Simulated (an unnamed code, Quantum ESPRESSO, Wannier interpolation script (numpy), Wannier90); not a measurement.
# Spin Hall response of Ti2Ag

Aim: the intrinsic spin Hall conductivity of Ti2Ag and its change with filling.

Method: PBE, plane waves, spinors with spin–orbit coupling; Wannier interpolation on the unnamed code's states.

## 1. The structure

Symmetry: I4/mmm, No. 139, tetragonal system. The conventional cell has a = 2.945 Å, b = 2.945 Å, c = 11.824 Å, α = 90.00°, β = 90.00°, γ = 90.00°. Nearest to Ti lie 8 Ti at 2.79 to 2.95 Å and 4 Ag at 2.91 Å. Nearest to Ag lie 8 Ti at 2.91 Å and 4 Ag at 2.95 Å. Farther neighbours are not listed.

The cell is taken from the Materials Project. The cell comes from a database of computed structures and need not be a phase that has been made.

## 2. The state with spin–orbit coupling

A spin Hall current needs spin–orbit coupling here, so the states are spinors from the start. The run fixes the density and the energy scale for the windows of the Wannier step. A path through the zone is solved too, as a test for the model.

input.yaml reads:

```yaml
crystal:
  lattice:
    - [-1.47266412, 1.47266412, 5.91195787]
    - [1.47266412, -1.47266412, 5.91195787]
    - [1.47266412, 1.47266412, -5.91195787]
  atoms:
    - { symbol: Ti, position: [0.32848938, 0.32848938, 0.0] }
    - { symbol: Ti, position: [0.67151062, 0.67151062, 0.0] }
    - { symbol: Ag, position: [0.0, 0.0, 0.0] }
kpoints:
  mp_grid: { grid: [10, 10, 10] }
  band_path:
    path:
      - [0.0, 0.0, 0.0]
      - [0.0, 0.0, 0.5]
      - [0.25, 0.25, 0.25]
      - [0.0, 0.5, 0.0]
      - [0.0, 0.0, 0.0]
      - [0.5, 0.5, -0.5]
    npoints: 15
scf:
  occupations: { method: fermi_dirac, width: 0.05 }
  n_extra_bands: 37
  max_iter: 120
hamiltonian:
  xc: pbe
  pseudopotentials: { kind: nc_fr }
magnetization:
  noncollinear: true
  spin_orbit: true
basis:
  ecutwfc: 910.0
output:
  write_bands: true
  eigenvalues: true
checkpoint:
  write: ck
```

On the command line:

```console
$ dft run input.yaml --threads 4 --pin off --max-ram 9216MiB --backend cpu --events-out ev --progress --plain --runs-dir out
```

Numbers of over 12 decimals in the logs are rounded to 6 here.

Log:

```text
Warning: basis.ecutwfc = 910 eV is below the records' recommended 1142.878222 eV, and the density's cutoff is lower with it unless basis.ecutrho_ratio is high enough to keep the records' density cutoff: compare with a run at a higher cutoff
basis.fft_grid_basis auto: the FFT boxes are laid along the combinations [[1, 0, 1], [0, 1, 1], [0, 0, 1]] of the cell's own vectors, 2.945, 2.945 and 6.268 Å long. The dense box has 30×30×64 points. Along the cell's own vectors, as sized, it would have 64×64×64, 4.55 times as many. Of the 16 symmetry operations that the crystal satisfies within crystal.symmetry.tolerance (time reversal apart; of a slab, those that k [...]
scf.n_extra_bands = 37 over 43 filled bands (N_el = 43.0): the run solves 80 bands
Engine: dft, aarch64-unknown-linux-gnu
Pseudopotentials: kind: nc_fr
Pseudopotential: Ti, nc_fr, valence charge 12, recommended cutoff 1142.878222 eV (normal), Ti.nc_fr.paw (PseudoDojo's, or run here from an input of PseudoDojo's: the run reads no file of this project's for it)
Pseudopotential: Ag, nc_fr, valence charge 19, recommended cutoff 1115.666836 eV (normal), Ag.nc_fr.paw (PseudoDojo's, or run here from an input of PseudoDojo's: the run reads no file of this project's for it)
Functional definition: PBE
  parameter kappa = 0.804
  parameter beta = 0.066725
  exchange = pbe_x(kappa = kappa, mu = beta*pi^2/3)
  correlation = pbe_c(beta = beta)
non-collinear run that drives no moment, with spin-orbit: no starting moment large enough to seed its density (crystal.atoms[].spin), no starting occupations that ask for one, no magnetisation constraint and no magnetic field, so the semilocal B_xc is pinned to zero
Crystal: 3 atoms, lattice volume = 51.286 Å³
Basis set: ecut = 910 eV, 3245 PW (Γ), FFT grids on a1+a3, a2+a3, a3
Bands: 80, of which v1, the nominal top of the filled ones, is band 43 counted from 1 (42 counted from 0)
Symmetry: 16 space group operations + 16 with time reversal
Magnetic group: BNS 139.532 (UNI 1192), of the structure as read, at distance tolerance 3.7e-5 Å
k-points: 102 of 1000
Projection manifold: j_resolved (fully-relativistic pseudo-atomic orbitals)
Non-local potential: Ti, projectors of the file, l = 0: 2, l = 1: 4, l = 2: 4
Non-local potential: Ag, projectors of the file, l = 0: 2, l = 1: 4, l = 2: 4
Initial density: superposition of atomic densities (chi_scale 0.1, normalization cell, long waves kept (reshape's long-wave potential 0.03 eV rms))
Initial wavefunctions: pseudopotential atomic-orbital guess
Functional: x = pbe(κ = 0.804, μ = 0.219515), c = pbe(β = 0.066725)
SCF iter   1: F=—  HF=-7459.845947 eV  |F-HF|=—  |Δ(HF+E_count)|=         —  Δρ=4.58e-1  dr2=2.81e2  dr2_m=0.00e0 (ungated)  ethr=3.10e-3  |M|=0.00e0 ∫|m|=0.00e0 μB  |m|>n=0.0e0 m-floor=0.0e0 τ_xc=0.0e0  β_m=0.30  ⟨swp⟩=8.4  Hψ=23618  notcnv=0  defer=1494
preconditioner: auto → Kerker (q_TF=auto, 2.649 Å⁻¹)  [metal: Δε(μ)=0.004 eV  Ē_g=9.925 eV  σ=0.050 eV  W_gap=0.02  n_scr=12 (ndim 8)  ℏωp=22.6 eV  f_vac=0.000  D(μ)=5.71/eV (n_scr^D=80)]
spin=Noncollinear: Kerker preconditioning applied to the charge; magnetization (m_x, m_y, m_z) channels mix plain (no charge-response kernel on spin).
SCF iter   2: F=—  HF=-7450.579346 eV  |F-HF|=—  |Δ(HF+E_count)|=    9.27e0  Δρ=1.34e-1  dr2=8.23e0  dr2_m=0.00e0 (ungated)  ethr=3.10e-3  |M|=0.00e0 ∫|m|=0.00e0 μB  |m|>n=0.0e0 m-floor=0.0e0 τ_xc=0.0e0  β_m=0.28  ⟨swp⟩=3.8  Hψ=9388  notcnv=0  defer=2354
SCF iter   3: F=—  HF=-7449.165926 eV  |F-HF|=—  |Δ(HF+E_count)|=    1.41e0  Δρ=8.15e-2  dr2=3.98e0  dr2_m=0.00e0 (ungated)  ethr=3.10e-3  |M|=0.00e0 ∫|m|=0.00e0 μB  |m|>n=0.0e0 m-floor=0.0e0 τ_xc=0.0e0  β_m=0.64  ⟨swp⟩=2.3  Hψ=6530  notcnv=0  defer=2454
SCF iter   4: F=—  HF=-7448.448654 eV  |F-HF|=—  |Δ(HF+E_count)|=   7.17e-1  Δρ=5.91e-2  dr2=3.83e0  dr2_m=0.00e0 (ungated)  ethr=3.10e-3  |M|=0.00e0 ∫|m|=0.00e0 μB  |m|>n=0.0e0 m-floor=0.0e0 τ_xc=0.0e0  β_m=0.74  ⟨swp⟩=3.0  Hψ=8673  notcnv=0  defer=2394
SCF iter   5: F=—  HF=-7448.048410 eV  |F-HF|=—  |Δ(HF+E_count)|=   4.00e-1  Δρ=2.41e-2  dr2=7.52e-1  dr2_m=0.00e0 (ungated)  ethr=3.10e-3  |M|=0.00e0 ∫|m|=0.00e0 μB  |m|>n=0.0e0 m-floor=0.0e0 τ_xc=0.0e0  β_m=0.65  ⟨swp⟩=1.9  Hψ=5264  notcnv=0  defer=2346
SCF iter   6: F=—  HF=-7447.980390 eV  |F-HF|=—  |Δ(HF+E_count)|=   6.80e-2  Δρ=1.58e-2  dr2=3.08e-1  dr2_m=0.00e0 (ungated)  ethr=1.75e-3  |M|=0.00e0 ∫|m|=0.00e0 μB  |m|>n=0.0e0 m-floor=0.0e0 τ_xc=0.0e0  β_m=0.83  ⟨swp⟩=1.5  Hψ=3539  notcnv=0  defer=2352
SCF iter   7: F=—  HF=-7447.940687 eV  |F-HF|=—  |Δ(HF+E_count)|=   3.97e-2  Δρ=8.21e-3  dr2=7.94e-2  dr2_m=0.00e0 (ungated)  ethr=7.15e-4  |M|=0.00e0 ∫|m|=0.00e0 μB  |m|>n=0.0e0 m-floor=0.0e0 τ_xc=0.0e0  β_m=0.80  ⟨swp⟩=1.6  Hψ=4614  notcnv=0  defer=2348
SCF iter   8: F=—  HF=-7447.928813 eV  |F-HF|=—  |Δ(HF+E_count)|=   1.19e-2  Δρ=3.12e-3  dr2=1.19e-2  dr2_m=0.00e0 (ungated)  ethr=1.85e-4  |M|=0.00e0 ∫|m|=0.00e0 μB  |m|>n=0.0e0 m-floor=0.0e0 τ_xc=0.0e0  β_m=0.89  ⟨swp⟩=1.6  Hψ=3589  notcnv=0  defer=2364
SCF iter   9: F=—  HF=-7447.926978 eV  |F-HF|=—  |Δ(HF+E_count)|=   1.84e-3  Δρ=6.52e-4  dr2=5.72e-4  dr2_m=0.00e0 (ungated)  ethr=2.76e-5  |M|=0.00e0 ∫|m|=0.00e0 μB  |m|>n=0.0e0 m-floor=0.0e0 τ_xc=0.0e0  β_m=0.92  ⟨swp⟩=2.0  Hψ=3711  notcnv=0  defer=2364
SCF iter  10: F=—  HF=-7447.926891 eV  |F-HF|=—  |Δ(HF+E_count)|=   8.62e-5  Δρ=5.54e-5  dr2=1.25e-6  dr2_m=0.00e0 (ungated)  ethr=1.33e-6  |M|=0.00e0 ∫|m|=0.00e0 μB  |m|>n=0.0e0 m-floor=0.0e0 τ_xc=0.0e0  β_m=0.96  ⟨swp⟩=2.0  Hψ=4833  notcnv=0  defer=2370
SCF iter  11: F=—  HF=-7447.926945 eV  |F-HF|=—  |Δ(HF+E_count)|=   5.36e-5  Δρ=2.25e-5  dr2=2.26e-7  dr2_m=0.00e0 (ungated)  ethr=2.90e-9  |M|=0.00e0 ∫|m|=0.00e0 μB  |m|>n=0.0e0 m-floor=0.0e0 τ_xc=0.0e0  β_m=0.98  ⟨swp⟩=3.1  Hψ=6280  notcnv=0  defer=2372
SCF iter  12: F=-7447.926945 eV  HF=-7447.926945 eV  |F-HF|=1.61e-8  |Δ(HF+E_count)|=   5.03e-8  Δρ=6.19e-6  dr2=1.93e-8  dr2_m=0.00e0 (ungated)  ethr=2.33e-10  |M|=0.00e0 ∫|m|=0.00e0 μB  |m|>n=0.0e0 m-floor=0.0e0 τ_xc=0.0e0  ⟨swp⟩=12.5  Hψ=24128  notcnv=0
SCF 1 converged in 12 iterations: F = -7447.926945 eV  dr2 = 1.93e-8
NSCF: frozen V_eff on 76 k-points
SCF converged after 12 iterations
Magnetization: |M| = 0.0000 μB,  M = (+0.0000, +0.0000, +0.0000) μB
Absolute magnetization: 0.0000 μB (∫|m|)
  site 0: m = (+0.0000, +0.0000, +0.0000) μB, |m| = 0.0000 μB  (R = 1.15 Å)
  site 1: m = (+0.0000, +0.0000, +0.0000) μB, |m| = 0.0000 μB  (R = 1.15 Å)
  site 2: m = (+0.0000, +0.0000, +0.0000) μB, |m| = 0.0000 μB  (R = 1.20 Å)
Free energy (F): -7447.926945 eV
Harris-Foulkes:  -7447.926945 eV  (|F-HF|=1.61e-8)
Internal energy: -7447.912869 eV  (E = F + TS)
E sigma→0 (E₀):  -7447.919907 eV
Entropy (-TS):   -0.014076 eV (-4.692 meV/atom)
Fermi energy:    15.092743 eV
--- Per-component energies (eV) ---
  E_band       = -567.764290
  E_kinetic    = 2712.036188
  E_local      = -5705.504174  (includes V_loc(G=0)·N_el)
  E_nonlocal   = -16.412224
  E_hartree    = 1749.505219
  E_xc         = -1104.701682
  E_vxc        = -1056.886991  (∫ρ·V_xc dr)
  E_ewald      = -5082.836196
  E_smearing   = -0.014076  (= −TS)
  E_closure    = 0.000000  (closes the sum)
  Σ components = -7447.926945   (vs F -7447.926945, Δ=0.00e0)
--- Band table (eV; the first three rows and the last of 102) ---
  k-point 0: bands = [... 39 lower, 13.4884, 13.5713, 13.5713, 15.4065, 15.4065, 15.8519, 15.8519, 16.2499, ... 33 higher]
  k-point 1: bands = [... 39 lower, 13.5627, 13.6810, 13.6810, 15.4825, 15.4825, 15.4953, 15.4953, 16.1565, ... 33 higher]
  k-point 2: bands = [... 39 lower, 13.5974, 14.0954, 14.0954, 15.4312, 15.4312, 15.6856, 15.6856, 16.0506, ... 33 higher]
  k-point 101: bands = [... 39 lower, 13.6313, 13.9047, 13.9047, 15.2495, 15.2495, 16.0074, 16.0074, 16.0355, ... 33 higher]
```

The job ended after 85 s (4 threads of Arm Neoverse V1, shared host; peak memory 1.6 GiB).

This step gave:

- Fermi energy: 15.09 eV

Electronic bands along the path, in eV, zero at the Fermi level; # counts the bands kept:

```csv
point,#17,#18,#19,#20,#21,#22,#23,#24
Γ,-1.52,-1.52,0.31,0.31,0.76,0.76,1.16,1.16
0.53 of the way,-0.81,-0.81,0.53,0.53,0.64,0.64,0.67,0.67
X,-0.87,-0.87,-0.16,-0.16,1.81,1.81,2.27,2.27
0.47 of the way,-1.03,-1.03,0.08,0.08,1.32,1.32,2.34,2.34
P,-1.28,-1.28,0.60,0.60,0.68,0.68,2.35,2.35
0.53 of the way,-1.09,-1.09,-0.59,-0.59,0.45,0.45,1.17,1.17
N,-0.96,-0.96,-0.04,-0.04,0.45,0.45,0.46,0.46
0.47 of the way,-0.98,-0.98,0.07,0.07,0.81,0.81,0.98,0.98
Γ,-1.52,-1.52,0.31,0.31,0.76,0.76,1.16,1.16
0.53 of the way,-1.29,-1.29,0.23,0.23,1.01,1.01,1.04,1.04
M,-1.19,-1.19,0.16,0.16,0.92,0.92,0.94,0.94
```

The run, held to time reversal, converged; its Fermi energy lies at 15.09 eV on this program's zero.

The cutoff lies under the one recommended for these potentials, to save time; total energies need not be converged at it.

## 3. Wannier functions

The dense sums are done on a tight-binding model made from this coarse mesh. The frozen window covers the Fermi energy, where the model has to be best; the outer window reaches high to give the trial orbitals states to project on.

Trial orbitals: Ti 4s, Ti 4p, Ti 3d, Ag 5s, Ag 5p and Ag 4d (54 spinor functions). The windows are counted from the Fermi energy of the run before: outer to 37.5 eV above it, frozen to 3.0 eV.

input.yaml, the sections that differ from step 2:

```yaml
kpoints:
  mp_grid: { grid: [10, 10, 10] }
checkpoint:
  read: ck
  post_process_only: true
output:
  wannier:
    kmesh: [7, 7, 7]
    projections:
      - { species: Ti, l: s, shell: 4 }
      - { species: Ti, l: p, shell: 4 }
      - { species: Ti, l: d, shell: 3 }
      - { species: Ag, l: s, shell: 5 }
      - { species: Ag, l: p, shell: 5 }
      - { species: Ag, l: d, shell: 4 }
    seedname: w
    disentanglement: { window: [7.81, 52.58], frozen_window: [7.81, 18.09] }
# crystal, scf, hamiltonian, magnetization, basis: as in step 2
```

Log:

```text
Warning: basis.ecutwfc = 910 eV is below the records' recommended 1142.878222 eV, and the density's cutoff is lower with it unless basis.ecutrho_ratio is high enough to keep the records' density cutoff: compare with a run at a higher cutoff
basis.fft_grid_basis auto: the FFT boxes are laid along the combinations [[1, 0, 1], [0, 1, 1], [0, 0, 1]] of the cell's own vectors, 2.945, 2.945 and 6.268 Å long. The dense box has 30×30×64 points. Along the cell's own vectors, as sized, it would have 64×64×64, 4.55 times as many. Of the 16 symmetry operations that the crystal satisfies within crystal.symmetry.tolerance (time reversal apart; of a slab, those that k [...]
Ti: the file doesn't list 4p, so it is added from the neutral free atom
Ag: the file doesn't list 5p, so it is added from the neutral free atom
scf.n_extra_bands = 37 over 43 filled bands (N_el = 43.0): the run solves 80 bands
Engine: dft, aarch64-unknown-linux-gnu
Pseudopotentials: kind: nc_fr
Pseudopotential: Ti, nc_fr, valence charge 12, recommended cutoff 1142.878222 eV (normal), Ti.nc_fr.paw (PseudoDojo's, or run here from an input of PseudoDojo's: the run reads no file of this project's for it)
Pseudopotential: Ag, nc_fr, valence charge 19, recommended cutoff 1115.666836 eV (normal), Ag.nc_fr.paw (PseudoDojo's, or run here from an input of PseudoDojo's: the run reads no file of this project's for it)
Functional definition: PBE
  parameter kappa = 0.804
  parameter beta = 0.066725
  exchange = pbe_x(kappa = kappa, mu = beta*pi^2/3)
  correlation = pbe_c(beta = beta)
non-collinear run that drives no moment, with spin-orbit: no starting moment large enough to seed its density (crystal.atoms[].spin), no starting occupations that ask for one, no magnetisation constraint and no magnetic field, so the semilocal B_xc is pinned to zero
Crystal: 3 atoms, lattice volume = 51.286 Å³
Basis set: ecut = 910 eV, 3245 PW (Γ), FFT grids on a1+a3, a2+a3, a3
Bands: 80, of which v1, the nominal top of the filled ones, is band 43 counted from 1 (42 counted from 0)
Symmetry: 16 space group operations + 16 with time reversal
Magnetic group: BNS 139.532 (UNI 1192), of the structure as read, at distance tolerance 3.7e-5 Å
k-points: 102 of 1000
Projection manifold: j_resolved (fully-relativistic pseudo-atomic orbitals)
Non-local potential: Ti, projectors of the file, l = 0: 2, l = 1: 4, l = 2: 4
Non-local potential: Ag, projectors of the file, l = 0: 2, l = 1: 4, l = 2: 4
Initial density: read from a saved state, or passed on in memory by an earlier SCF of this step, an earlier step, the calling program or the single point that the run made first
[...]
NSCF: frozen V_eff on 43 k-points
the Wannier pass solved 43 of the 343 points of its mesh, and has the states at the others by symmetry: states obtained by the crystal's operations at points that were solved too leave a residual of 1.39e-12 eV (read by the count's bands and the next), within 8.33e-6 eV
WARN: output.wannier: not made: memory limit exceeded: the `pass consumer` phase needs 9.75 GiB against the run's memory maximum of 9.00 GiB. The run goes on to what it still can, and will not end as completed
post-processed at a frozen density (a non-self-consistent diagonalisation pass)
Frozen density: held to its close (this run's Kohn–Sham map moves it by 0.995 times the closing residual that it is held to, a close tighter than 2.5e-8 e/Å³ being held as that figure; up to 4 times is held)
Magnetization: |M| = 0.0000 μB,  M = (+0.0000, +0.0000, +0.0000) μB
Absolute magnetization: 0.0000 μB (∫|m|)
  site 0: m = (+0.0000, +0.0000, +0.0000) μB, |m| = 0.0000 μB  (R = 1.15 Å)
  site 1: m = (+0.0000, +0.0000, +0.0000) μB, |m| = 0.0000 μB  (R = 1.15 Å)
  site 2: m = (+0.0000, +0.0000, +0.0000) μB, |m| = 0.0000 μB  (R = 1.20 Å)
Free energy (F): -7447.926945 eV
Harris-Foulkes:  -7447.926945 eV  (|F-HF|=1.61e-8)
Internal energy: -7447.912869 eV  (E = F + TS)
E sigma→0 (E₀):  -7447.919907 eV
Entropy (-TS):   -0.014076 eV (-4.692 meV/atom)
Fermi energy:    15.092743 eV
--- Per-component energies (eV) ---
  E_band       = -567.764290
  E_kinetic    = 2712.036259
  E_local      = -5705.504324  (includes V_loc(G=0)·N_el)
  E_nonlocal   = -16.412200
  E_hartree    = 1749.505291
  E_xc         = -1104.701698
  E_vxc        = -1056.887011  (∫ρ·V_xc dr)
  E_ewald      = -5082.836196
  E_smearing   = -0.014076  (= −TS)
  E_closure    = -0.000000  (closes the sum)
  Σ components = -7447.926945   (vs F -7447.926945, Δ=0.00e0)
--- Band table (eV; the first three rows and the last of 102) ---
  k-point 0: bands = [... 39 lower, 13.4884, 13.5713, 13.5713, 15.4065, 15.4065, 15.8519, 15.8519, 16.2499, ... 33 higher]
  k-point 1: bands = [... 39 lower, 13.5627, 13.6810, 13.6810, 15.4825, 15.4825, 15.4953, 15.4953, 16.1565, ... 33 higher]
  k-point 2: bands = [... 39 lower, 13.5974, 14.0954, 14.0954, 15.4312, 15.4312, 15.6856, 15.6856, 16.0506, ... 33 higher]
  k-point 101: bands = [... 39 lower, 13.6313, 13.9047, 13.9047, 15.2495, 15.2495, 16.0074, 16.0074, 16.0355, ... 33 higher]
Error: memory limit exceeded: the `pass consumer` phase needs 9.75 GiB against the run's memory maximum of 9.00 GiB; largest carriers: wannier assembly 8.35 GiB, wavefunctions 0.94 GiB, unmodelled-tail allowance 0.36 GiB, source scf tables 0.02 GiB, gemm partial-sum arenas 0.02 GiB; wavefunction blocks cannot be spilled: a non-self-consistent pass keeps every wavefunction block in memory
with nothing else changed it takes a maximum of at least 9.75 GiB, with nothing to spare, and 10.73 GiB leaves up to a tenth: --max-ram 10.73GiB where that set the maximum, else more of the term that did, and with no share typed, where 10.73 GiB is over 0.88 of the host's memory or its container's limit, a share of 0.88 or more that holds the maximum too (--max-ram-frac F), where one does; The budget is ten elevenths [...]
```

It took 3.6 min on 4 threads; peak memory 5.4 GiB.

The run ended with an error.

The program's message: “Error: memory limit exceeded: the `pass consumer` phase needs 9.75 GiB against the run's memory maximum of 9.00 GiB; largest carriers: wannier assembly 8.35 GiB, wavefunctions 0.94 GiB, unmodelled-tai …”

The step ended without the program's own results. The step is repeated with the windows moved.

[end of part 1 of 2]

[Logs and program files are shortened in this print: banners, set-up blocks, solver, clock and traceback lines can be left out without a mark of their own.]

[Logs are printed without paths, hosts, clocks, repeated set-up lines and the standing remarks that a program may print on its own settings, such as how far it seeks lower states.]

[Hosts, paths, dates, database ids (printed as entryN), source tags and the programs' standing remarks are cut or masked in the printed files.]

[Where a cell is said to come from a database of computed structures, the database is the Materials Project.]

[Lattice constants of own cells that a recipe calls measured were typed without a cited source.]

[This study's Quantum ESPRESSO runs used version 7.5.]
